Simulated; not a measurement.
## Preparing Ba2ZrO4 (I4/mmm) as a host crystal

Before any defect goes in: Ba2ZrO4 (I4/mmm) at rest, and how it screens a charge.

Program: an electronic-structure code. Level of theory: plane-wave PAW DFT, PBEsol; relaxation of the host's cell and atoms; PAW set soft_1, in the first sound run; inputs show where later runs differ. Results are calculated unless marked as measured.

## (1) Set-up

The structure is tetragonal, space group I4/mmm (No. 139). Conventional cell: a = 4.204 Å, b = 4.204 Å, c = 13.557 Å, α = 90.00°, β = 90.00°, γ = 90.00°. Nearest to Ba lie 9 O at 2.66 to 2.97 Å. Nearest to Zr lie 6 O at 2.10 to 2.12 Å. Nearest to O lie 1 Zr at 2.12 Å and 5 Ba at 2.66 to 2.97 Å. Nearest to O lie 2 Zr at 2.10 Å and 4 Ba at 2.90 Å. Farther neighbours and most contacts between anions are not listed.

## (2) Host cell relaxation

Cell and atoms are relaxed together, until forces and stress fall under their thresholds.

The input, cell/input.yaml:

```yaml
crystal:
  lattice:
    - [-2.1017716, 2.1017716, 6.7783206]
    - [2.1017716, -2.1017716, 6.7783206]
    - [2.1017716, 2.1017716, -6.7783206]
  atoms:
    - { symbol: Ba, position: [0.64716992, 0.64716992, 0.0] }
    - { symbol: Ba, position: [0.35283008, 0.35283008, 0.0] }
    - { symbol: Zr, position: [0.0, 0.0, 0.0] }
    - { symbol: O, position: [0.84361918, 0.84361918, 0.0] }
    - { symbol: O, position: [0.15638082, 0.15638082, 0.0] }
    - { symbol: O, position: [0.5, 0.0, 0.5] }
    - { symbol: O, position: [0.0, 0.5, 0.5] }
basis:
  ecutwfc: 420
  xc_grid: 2
hamiltonian:
  xc: pbesol
  pseudopotentials: { kind: paw, paw: { folder: soft_1 }, xc_functional: pbe }
kpoints:
  mp_grid: { grid: [9, 9, 9] }
scf:
  occupations: { method: fixed }
  max_iter: 100
relax:
  f_tol: 0.005
  max_steps: 60
  cell: {}
output:
  forces: true
  stress: true
checkpoint:
  write: "../cell.run"
  compress: false
  write_wavefunctions: false
  write_every: 100000
```

Run with:

```
> dft run input.yaml --threads 4 --pin off --max-ram 15073MiB --backend cpu --events-out ev --progress --plain --runs-dir out
```

Numbers of over 12 decimals in the logs are rounded to 6 here.

What it wrote:

```text
[... repeated set-up lines and file paths are left out, and long positions are rounded to six places ...]
basis.fft_grid_basis auto: the FFT boxes are laid along the combinations [[1, 0, 1], [0, 1, 1], [0, 0, 1]] of the cell's own vectors, 4.204, 4.204 and 7.401 Å long. The dense box has 30×30×50 points. [...]
Engine: dft, x86_64-unknown-linux-gnu
Pseudopotentials: kind: paw
Pseudopotential: Ba, paw, valence charge 10, recommended cutoff 420 eV (normal), soft_1/Ba.paw
Pseudopotential: Zr, paw, valence charge 12, recommended cutoff 420 eV (normal), soft_1/Zr.paw
Pseudopotential: O, paw, valence charge 6, recommended cutoff 420 eV (normal), soft_1/O.paw
Functional definition: PBEsol
  exchange = pbesol_x
  correlation = pbesol_c
Crystal: 7 atoms, lattice volume = 119.771 Å³
Basis set: ecut = 420 eV, 2315 PW (Γ), FFT grids on a1+a3, a2+a3, a3, exchange–correlation on 60×60×100 points (8 copies of the dense FFT grid, shifted against one another)
Bands: 35, of which v1, the nominal top of the filled ones, is band 28 counted from 1 (27 counted from 0)
Symmetry: 16 space group operations
Space group: I4/mmm (ITA 139), of the structure as read, at distance tolerance 4.9e-5 Å
k-points: 75 of 729
Non-local potential: Ba, projectors of the file, l = 0: 3, l = 1: 2, l = 2: 2, l = 3: 2
Non-local potential: Zr, projectors of the file, l = 0: 3, l = 1: 2, l = 2: 2, l = 3: 1
Non-local potential: O, projectors of the file, l = 0: 2, l = 1: 2, l = 2: 1
PAW form: soft (Blöchl's): semilocal exchange-correlation on the pseudo side does not see the compensation charge
PAW frozen core: Ba, regenerated for the run's functional, and the local potential with it (the file was generated under x = pbe(κ = 0.804, μ = 0.219515), c = pbe(β = 0.066725))
PAW frozen core: Zr, regenerated for the run's functional, and the local potential with it (the file was generated under x = pbe(κ = 0.804, μ = 0.219515), c = pbe(β = 0.066725))
PAW frozen core: O, regenerated for the run's functional, and the local potential with it (the file was generated under x = pbe(κ = 0.804, μ = 0.219515), c = pbe(β = 0.066725))
PAW one-centre angular grid: Ba, 194 points (default); XC on 64 Gauss nodes
PAW one-centre angular grid: Zr, 590 points (default); XC on 64 Gauss nodes
PAW one-centre angular grid: O, 110 points (default); XC on 64 Gauss nodes
Initial density: superposition of atomic densities (chi_scale 0.1, normalization cell, long waves kept (reshape's long-wave potential 0.14 eV rms))
Initial wavefunctions: pseudopotential atomic-orbital guess
Functional: x = pbesol(κ = 0.804, μ = 0.123457), c = pbesol(β = 0.046)
SCF iter   1: F=—  HF=-18110.695517 eV  |F-HF|=—  |Δ(HF+E_count)|=         —  Δρ=7.45e-2  dr2=5.97e0  ethr=3.10e-3  ⟨swp⟩=4.5  Hψ=10394  notcnv=0  defer=315
preconditioner: auto → Resta (q_TF=auto, 2.404 Å⁻¹)  ε∞=4.7  [insulator: Δε(μ)=1.962 eV  Ē_g=11.715 eV  n_scr=32 (ndim 8)  ℏωp=22.5 eV  f_vac=0.000  ε∞_Penn≈4.7]
SCF iter   2: F=—  HF=-18109.683172 eV  |F-HF|=—  |Δ(HF+E_count)|=    1.01e0  Δρ=2.89e-2  dr2=1.26e0  ethr=3.10e-3  ⟨swp⟩=3.0  Hψ=5399  notcnv=0  defer=341
SCF iter   3: F=—  HF=-18109.544924 eV  |F-HF|=—  |Δ(HF+E_count)|=   1.38e-1  Δρ=1.43e-2  dr2=2.98e-1  ethr=2.26e-3  ⟨swp⟩=2.1  Hψ=3540  notcnv=0  defer=267
automatic band count: iteration 3 solves 34 bands in place of 35: the levels show a gap, and the empty bands left out lie too high to hold charge; the band table lists the bands solved (type scf.n_extra_bands for more)
SCF iter   4: F=—  HF=-18109.542443 eV  |F-HF|=—  |Δ(HF+E_count)|=   2.48e-3  Δρ=5.88e-3  dr2=4.93e-2  ethr=5.32e-4  ⟨swp⟩=2.8  Hψ=4654  notcnv=0  defer=295
SCF iter   5: F=—  HF=-18109.544415 eV  |F-HF|=—  |Δ(HF+E_count)|=   1.97e-3  Δρ=3.04e-3  dr2=9.60e-3  ethr=8.81e-5  ⟨swp⟩=2.6  Hψ=4152  notcnv=0  defer=298
SCF iter   6: F=—  HF=-18109.545577 eV  |F-HF|=—  |Δ(HF+E_count)|=   1.16e-3  Δρ=5.92e-4  dr2=5.35e-4  ethr=1.71e-5  ⟨swp⟩=2.0  Hψ=4029  notcnv=0  defer=298
SCF iter   7: F=—  HF=-18109.546263 eV  |F-HF|=—  |Δ(HF+E_count)|=   6.87e-4  Δρ=1.17e-4  dr2=2.58e-5  ethr=9.55e-7  ⟨swp⟩=2.0  Hψ=3924  notcnv=0  defer=221
automatic band count: iteration 7 solves 33 bands in place of 34: the levels show a gap, and the empty bands left out lie too high to hold charge; the band table lists the bands solved (type scf.n_extra_bands for more)
SCF iter   8: F=—  HF=-18109.546255 eV  |F-HF|=—  |Δ(HF+E_count)|=   8.04e-6  Δρ=2.08e-5  dr2=6.90e-7  ethr=4.60e-8  ⟨swp⟩=2.0  Hψ=3969  notcnv=0  defer=156
SCF iter   9: F=-18109.546256 eV  HF=-18109.546256 eV  |F-HF|=5.25e-9  |Δ(HF+E_count)|=   7.35e-7  Δρ=4.12e-6  dr2=2.04e-8  ethr=1.79e-10  ⟨swp⟩=4.9  Hψ=9481  notcnv=0
SCF 1 converged in 9 iterations: F = -18109.546256 eV  dr2 = 2.04e-8
  greatest PAW one-centre occupation: 0.996 electrons in one spin orbital (limit 2), on the Zr atom at site 2 (counted from 0), in its partial waves of l = 0
relax step   1: F+E_penalty+E_count = -18109.54625608 eV  Δ(F+E_penalty+E_count) = +0.000e0 eV  max|allowed force component| = 8.106e-2 eV/Å  Δτ_max = 0.0000 Å  P = -3.442 GPa  Ω = 119.771 Å³  (9 SCF iters, dr2 threshold 1.00e-7 eV, accepted)
[... the SCF cycles and remarks between the steps are left out from here to the last step ...]
relax step   2: F+E_penalty+E_count = -18109.30362324 eV  Δ(F+E_penalty+E_count) = +2.426e-1 eV  max|allowed force component| = 1.553e0 eV/Å  Δτ_max = 0.1167 Å  P = +6.105 GPa  Ω = 110.820 Å³  energy of the carried Pulay correction = +1.621e-2 eV  (8 SCF iters, dr2 threshold 7.00e-7 eV, rejected (line search))
relax step   3: F+E_penalty+E_count = -18109.59417030 eV  Δ(F+E_penalty+E_count) = -4.791e-2 eV  max|allowed force component| = 9.162e-2 eV/Å  Δτ_max = 0.0183 Å  P = -0.549 GPa  Ω = 116.685 Å³  energy of the carried Pulay correction = +5.450e-3 eV  (11 SCF iters, accepted)
relax step   4: F+E_penalty+E_count = -18109.59722714 eV  Δ(F+E_penalty+E_count) = -3.057e-3 eV  max|allowed force component| = 4.916e-2 eV/Å  Δτ_max = 0.0050 Å  P = +0.113 GPa  Ω = 116.031 Å³  energy of the carried Pulay correction = +6.621e-3 eV  (5 SCF iters, dr2 threshold 7.00e-7 eV, accepted)
relax step   5: F+E_penalty+E_count = -18109.59751509 eV  Δ(F+E_penalty+E_count) = -2.880e-4 eV  max|allowed force component| = 3.584e-2 eV/Å  Δτ_max = 0.0060 Å  P = -0.040 GPa  Ω = 116.054 Å³  energy of the carried Pulay correction = +6.581e-3 eV  (6 SCF iters, dr2 threshold 1.51e-7 eV, accepted)
relax step   6: F+E_penalty+E_count = -18109.59760789 eV  Δ(F+E_penalty+E_count) = -9.280e-5 eV  max|allowed force component| = 5.638e-3 eV/Å  Δτ_max = 0.0014 Å  P = -0.013 GPa  Ω = 116.060 Å³  energy of the carried Pulay correction = +6.571e-3 eV  (6 SCF iters, dr2 threshold 1.02e-7 eV, accepted)
relax step   7: F+E_penalty+E_count = -18109.59764639 eV  Δ(F+E_penalty+E_count) = -3.849e-5 eV  max|allowed force component| = 3.615e-3 eV/Å  Δτ_max = 0.0003 Å  P = -0.009 GPa  Ω = 116.055 Å³  energy of the carried Pulay correction = +6.578e-3 eV  (5 SCF iters, dr2 threshold 1.91e-8 eV, accepted)
relax step   8: F+E_penalty+E_count = -18109.59204014 eV  Δ(F+E_penalty+E_count) = +5.606e-3 eV  max|allowed force component| = 5.163e-3 eV/Å  Δτ_max = 0.0000 Å  P = -0.091 GPa  Ω = 116.055 Å³  stress off target by 9.64e-2 GPa  SCF on the basis re-selected at this cell (its energy is not comparable with the rows above)  (6 SCF iters)
relax step   9: F+E_penalty+E_count = -18109.59223208 eV  Δ(F+E_penalty+E_count) = -1.919e-4 eV  max|allowed force component| = 2.800e-4 eV/Å  Δτ_max = 0.0006 Å  P = -0.001 GPa  Ω = 115.966 Å³  energy of the carried Pulay correction = +1.628e-4 eV  (5 SCF iters, dr2 threshold 2.32e-8 eV, accepted)
iter 1 solved again at ethr=6.51e-8 eV; its pass at ethr=3.10e-3 eV (dr2=3.64e-5 eV) is discarded
SCF iter   1: F=—  HF=-18109.592124 eV  |F-HF|=—  |Δ(HF+E_count)|=         —  Δρ=5.40e-6  dr2=1.34e-8  ethr=6.51e-8  ⟨swp⟩=3.0  Hψ=17767  notcnv=0  defer=365
SCF iter   2: F=—  HF=-18109.592100 eV  |F-HF|=—  |Δ(HF+E_count)|=   2.34e-5  Δρ=2.37e-6  dr2=2.72e-9  ethr=2.39e-11  ⟨swp⟩=3.0  Hψ=5184  notcnv=0  defer=303
SCF iter   3: F=—  HF=-18109.592100 eV  |F-HF|=—  |Δ(HF+E_count)|=  4.91e-10  Δρ=1.37e-6  dr2=5.65e-10  ethr=4.85e-12  ⟨swp⟩=2.0  Hψ=3624  notcnv=0  defer=303
SCF iter   4: F=—  HF=-18109.592100 eV  |F-HF|=—  |Δ(HF+E_count)|=  6.73e-10  Δρ=5.32e-7  dr2=2.41e-10  ethr=1.01e-12  ⟨swp⟩=2.0  Hψ=3988  notcnv=0  defer=303
SCF iter   5: F=-18109.592100 eV  HF=-18109.592100 eV  |F-HF|=3.64e-12  |Δ(HF+E_count)|=  2.55e-11  Δρ=1.68e-7  dr2=1.93e-11  ethr=1.00e-12  ⟨swp⟩=3.0  Hψ=9046  notcnv=0
SCF 10 converged in 5 iterations: F = -18109.592100 eV  dr2 = 1.93e-11
relax step  10: F+E_penalty+E_count = -18109.59210030 eV  Δ(F+E_penalty+E_count) = +1.318e-4 eV  max|allowed force component| = 2.748e-4 eV/Å  Δτ_max = 0.0000 Å  P = -0.003 GPa  Ω = 115.966 Å³  stress off target by 2.66e-3 GPa  SCF on the basis re-selected at this cell (its energy is not comparable with the rows above)  (5 SCF iters)
basis re-selected at this cell: Δ(F+E_penalty+E_count) = +1.318e-4 eV, ΔP = -0.001 GPa vs the last step (what re-selecting the basis moved, of the pressure what is left beyond the Pulay correction that the steps carried, after the strain that the cell walked [...]
SCF converged after 5 iterations
Free energy (F): -18109.592100 eV
Harris-Foulkes:  -18109.592100 eV  (|F-HF|=3.64e-12)
Internal energy: -18109.592100 eV  (E = F + TS)
E sigma→0 (E₀):  -18109.592100 eV
Fermi energy:    9.138770 eV
--- Per-component energies (eV) ---
  E_band       = -120.367406
  E_kinetic    = 1312.332030
  E_local      = -2926.131450  (includes V_loc(G=0)·N_el)
  E_nonlocal   = 472.888721
  E_hartree    = 1090.422383
  E_xc         = -834.878371
  E_vxc        = -808.635546  (∫ρ·V_xc dr)
  E_paw        = -13756.195624  (= ΣΔE_a)
  E_vpaw       = -351.668935  (= ΣTr[D̂ρ^β])
  E_aug_tail   = 0.003040  (compensation charges beyond the density's cutoff)
  E_ewald      = -3468.642577
  E_core_change = 0.609748  (= ΣΔE_core)
  E_smearing   = -0.000000  (= −TS)
  E_closure    = 0.000000  (closes the sum)
  Σ components = -18109.592100   (vs F -18109.592100, Δ=0.00e0)
--- Forces (eV/Å), atoms counted from 1 ---
  atom   1  Ba     0.00000000    -0.00000000    -0.00000142
  atom   2  Ba     0.00000000     0.00000000     0.00000142
  atom   3  Zr     0.00000000     0.00000000    -0.00000000
  atom   4  O     -0.00000000    -0.00000000    -0.00027481
  atom   5  O     -0.00000000     0.00000000     0.00027481
  atom   6  O      0.00000000     0.00000000     0.00000000
  atom   7  O      0.00000000     0.00000000     0.00000000
  max |Σ_I F_I| component: 1.95e-18 eV/Å
--- Stress (GPa, compression-positive) ---
       -0.002661       0.000000       0.000000
        0.000000      -0.002661       0.000000
        0.000000      -0.000000      -0.002570
  P = ⅓ Tr σ = -0.0026 GPa (-0.026 kbar)
--- Relaxed structure (8 steps of the walk, 7 accepted, 2 SCFs on fresh bases) ---
  F+E_penalty+E_count = -18109.59210030 eV   max|allowed force component| = 2.748e-4 eV/Å   (the final SCF, on the basis selected at the relaxed cell)
  cell:  # Å, volume = 115.9657 Å³
    - [-2.086030, 2.086030, 6.662369]
    - [2.086030, -2.086030, 6.662369]
    - [2.086030, 2.086030, -6.662369]
  atoms:
    - { symbol: Ba, position: [0.647074, 0.647074, 0] }
    - { symbol: Ba, position: [0.352926, 0.352926, 0] }
    - { symbol: Zr, position: [0, 0, 0] }
    - { symbol: O, position: [0.841709, 0.841709, 0] }
    - { symbol: O, position: [0.158291, 0.158291, 0] }
    - { symbol: O, position: [0.5, 0, 0.5] }
    - { symbol: O, position: [0, 0.5, 0.5] }
```

Wall time 20 s (4 threads of AMD EPYC 9R14 (Zen 4), shared host); peak memory 0.69 GiB; 76 s of CPU time.

Step by step:

```csv
step,energy less that of the first step (eV),largest force component (eV/Å),pressure (GPa),volume (Å³)
1,0.0000,0.0811,-3.44,119.77
2,0.2426,1.5529,6.11,110.82
3,-0.0479,0.0916,-0.55,116.68
4,-0.0510,0.0492,0.11,116.03
5,-0.0513,0.0358,-0.04,116.05
6,-0.0514,0.0056,-0.01,116.06
7,-0.0514,0.0036,-0.01,116.06
8,-0.0458,0.0052,-0.09,116.06
9,-0.0460,0.0003,0.00,115.97
10*,-0.0458,0.0003,0.00,115.97
```

Relaxation steps marked * repeat the geometry before them on a plane-wave basis chosen anew for their cell, so energy and pressure can jump there. The log counts 2 steps on a newly chosen plane-wave basis, not all of them marked here; energy and pressure can jump at such steps. Relaxation step 2 was tried and not accepted.

The run keeps the 16 symmetry operations that it works with, so distortions that break them were not tested.

```csv
"conventional cell, symmetrised",before,after,change
a (Å),4.204,4.172,-0.7 %
b (Å),4.204,4.172,-0.7 %
c (Å),13.557,13.325,-1.7 %
volume (Å³/atom),17.11,16.57,-3.2 %
```

The atoms that moved most (Å, as changes of fractional coordinates times the final cell):

```csv
atom,dx,dy,dz,length
O4,0.000,0.000,-0.025,0.025
O5,0.000,0.000,0.025,0.025
```

This step gave:

```yaml
pressure: -0.002631 GPa
```

The relaxation ends with a largest force component of 2.8e-4 eV/Å and a pressure of 0.00 GPa.

## (3) Dielectric tensors of the host

The response to a uniform electric field gives the electronic dielectric tensor.

This step: plane-wave PAW DFPT, PBEsol; dielectric tensors, Born charges and zone-centre modes of the host; PAW set soft_1.

The input, eps/input.yaml:

```yaml
crystal:
  lattice:
    - [-2.0860296917, 2.0860296917, 6.6623689757]
    - [2.0860296917, -2.0860296917, 6.6623689757]
    - [2.0860296917, 2.0860296917, -6.6623689757]
  atoms:
    - { symbol: Ba, position: [0.6470739644, 0.6470739644, 0.0] }
    - { symbol: Ba, position: [0.3529260356, 0.3529260356, 0.0] }
    - { symbol: Zr, position: [0.0, 0.0, 0.0] }
    - { symbol: O, position: [0.8417086985, 0.8417086985, 0.0] }
    - { symbol: O, position: [0.1582913015, 0.1582913015, 0.0] }
    - { symbol: O, position: [0.5, 0.0, 0.5] }
    - { symbol: O, position: [0.0, 0.5, 0.5] }
basis:
  ecutwfc: 420
hamiltonian:
  xc: pbesol
  pseudopotentials: { kind: paw, paw: { folder: soft_1 }, xc_functional: pbe }
kpoints:
  mp_grid: { grid: [8, 8, 8] }
scf:
  occupations: { method: fixed }
  max_iter: 100
phonons:
  method: dfpt
  dielectric: true
  rigid_motions: translations
```

What it wrote:

```text
[...]
Crystal: 7 atoms, lattice volume = 115.966 Å³
Basis set: ecut = 420 eV, 2243 PW (Γ), exchange–correlation on 100×100×100 points (8 copies of the dense FFT grid, shifted against one another)
Bands: 35, of which v1, the nominal top of the filled ones, is band 28 counted from 1 (27 counted from 0)
Symmetry: 16 space group operations
k-points: 260 of 512 (irreducible under 1 space group operation, time reversal used)
[...]
SCF iter   1: F=—  HF=-18110.635606 eV  |F-HF|=—  |Δ(HF+E_count)|=         —  Δρ=7.25e-2  dr2=5.42e0  ethr=3.10e-3  ⟨swp⟩=4.6  Hψ=36113  notcnv=0  defer=1125
[...]
SCF iter  12: F=-18109.592115 eV  HF=-18109.592115 eV  |F-HF|=1.46e-11  |Δ(HF+E_count)|=  1.46e-11  Δρ=8.15e-8  dr2=8.15e-12  ethr=1.00e-12  ⟨swp⟩=6.0  Hψ=39332  notcnv=0
SCF 1 converged in 12 iterations: F = -18109.592115 eV  dr2 = 8.15e-12
[...]
NSCF: frozen V_eff on 3 k-points
DFPT response loops at Γ: preconditioner auto → Resta (q_TF=auto, 2.417 Å⁻¹)  ε∞=4.5 (no band partly filled); β = 1.00, the filter's whole step (`scf.mixing.beta` (0.50) is not read by the response loops at its default; [...]
SCF converged after 12 iterations
Free energy (F): -18109.592115 eV
[...]
Internal energy: -18109.592115 eV  (E = F + TS)
E sigma→0 (E₀):  -18109.592115 eV
Fermi energy:    9.147271 eV
[...]
--- Band table (eV; the first three rows and the last of 260) ---
[...]
[... further k-points left out ...]
--- Phonons (Γ-DFPT): 9 representative perturbations + reference, on 260 of 512 k-points (Σ response iterations 34) ---
  k mesh reduced under 1 symmetry operation, with k and −k counted as one. Each operation leaves every solved perturbation unchanged. A smaller set is not considered because the run solves the response to a homogeneous field
  ASR residual: 7.427e-5 → 0.000e0 eV/Å²; symmetrization residual: 1.860e-6 eV/Å²
  ASR residual per site (eV/Å²): 3.34e-5 3.34e-5 7.43e-5 3.95e-5 3.95e-5 2.51e-5 2.51e-5
  Γ frequencies (cm⁻¹): 0.00 0.00 0.00 78.47 78.47 86.77 86.77 150.33 152.95 162.73 162.73 204.52 204.52 207.94 207.94 240.47 310.39 421.76 515.89 515.89 530.27
  ε∞ (high-frequency dielectric tensor):
        4.510780     0.000000     0.000000
        0.000000     4.510780     0.000000
        0.000000     0.000000     4.666817
  ε⁰ (static dielectric tensor: ions relaxed, cell fixed):
       57.833163    -0.000000     0.000000
       -0.000000    57.833163     0.000000
        0.000000     0.000000    21.311613
  ε⁰ − ε∞ (ionic part):
       53.322383    -0.000000     0.000000
       -0.000000    53.322383     0.000000
        0.000000     0.000000    16.644796
  softest optical mode at Γ: 78.47 cm⁻¹; the repairs (sum rule, projections) moved no ω² at Γ by more than (1.16 cm⁻¹)²
  Born effective charges Z* (e; rows j = field, columns β = displacement):
    site 0:
         2.53411    0.00000    0.00000
         0.00000    2.53411    0.00000
         0.00000   -0.00000    3.03945
    site 1:
         2.53411    0.00000   -0.00000
         0.00000    2.53411   -0.00000
        -0.00000   -0.00000    3.03945
    site 2:
         5.91596    0.00000   -0.00000
         0.00000    5.91596    0.00000
        -0.00000    0.00000    5.19673
    site 3:
        -2.12192    0.00000   -0.00000
         0.00000   -2.12192   -0.00000
         0.00000   -0.00000   -3.84397
    site 4:
        -2.12192    0.00000    0.00000
         0.00000   -2.12192    0.00000
        -0.00000   -0.00000   -3.84397
    site 5:
        -2.07698    0.00000   -0.00000
         0.00000   -4.66335   -0.00000
         0.00000   -0.00000   -1.79384
    site 6:
        -4.66335    0.00000    0.00000
         0.00000   -2.07698   -0.00000
         0.00000   -0.00000   -1.79384
  Z* charge neutrality: 1.096e-5 e pre-enforcement
  k-mesh period / interband length: 33.4 Å / 1.54 Å = 21.72 at k = (0.0000, 0.0000, 0.0000), direct gap 3.141 eV — 14 or more, which is no proof of convergence
  optical modes at Γ without the LO–TO term, one row a degenerate level:
      ω (cm⁻¹)  modes    IR ((D/Å)²/amu)
         78.47      2             0.0000
         86.77      2            34.1065
        150.33      1             0.0000
        152.95      1            10.0901
        162.73      2             1.8765
        204.52      2             0.0000
        207.94      2            44.9249
        240.47      1             0.0000
        310.39      1            38.4308
        421.76      1            13.3082
[...]
optical modes at Γ + LO–TO along q̂ = [1.0000, 0.0000, 0.0000]:
      ω (cm⁻¹)  modes    IR ((D/Å)²/amu)
[...]
optical modes at Γ + LO–TO along q̂ = [0.0000, 1.0000, 0.0000]:
      ω (cm⁻¹)  modes    IR ((D/Å)²/amu)
[...]
optical modes at Γ + LO–TO along q̂ = [0.0000, 0.0000, 1.0000]:
      ω (cm⁻¹)  modes    IR ((D/Å)²/amu)
         78.47      2             0.0000
         86.77      2            34.1065
        150.33      1             0.0000
        162.73      2             1.8765
        184.09      1             0.6305
        204.52      2             0.0000
        207.94      2            44.9249
        240.47      1             0.0000
        389.91      1             1.9560
        515.89      2            42.2410
        530.27      1             0.0000
        596.13      1            59.2427
```

It took 6.2 min on 4 threads; peak memory 4.6 GiB; 24 min of CPU time.

Reading the cycles: dr2 is the Hartree energy of the density residual (eV), the measure of convergence; HF is the Harris–Foulkes estimate of the energy, which meets the free energy F at convergence.

Electronic dielectric tensor:

```
4.51 0.00 0.00
0.00 4.51 0.00
0.00 0.00 4.67
```

Static dielectric tensor:

```
57.83  0.00  0.00
 0.00 57.83  0.00
 0.00  0.00 21.31
```

The principal values of the electronic dielectric tensor are 4.51, 4.51 and 4.67. The principal values of the static dielectric tensor are 21.31, 57.83 and 57.83.

(Continued in part 2 of 3.)

[Logs are printed without paths, hosts, clocks, repeated set-up lines and the standing remarks that a program may print on its own settings, such as how far it seeks lower states.]

[Hosts, paths, dates, database ids (printed as entryN), source tags and the programs' standing remarks are cut or masked in the printed files.]

[Runs of the host that timed out are not shown.]

[For some hosts the program warned that the k-mesh of the response run may be too coarse for force constants and the static dielectric constant; such warnings are not always shown.]
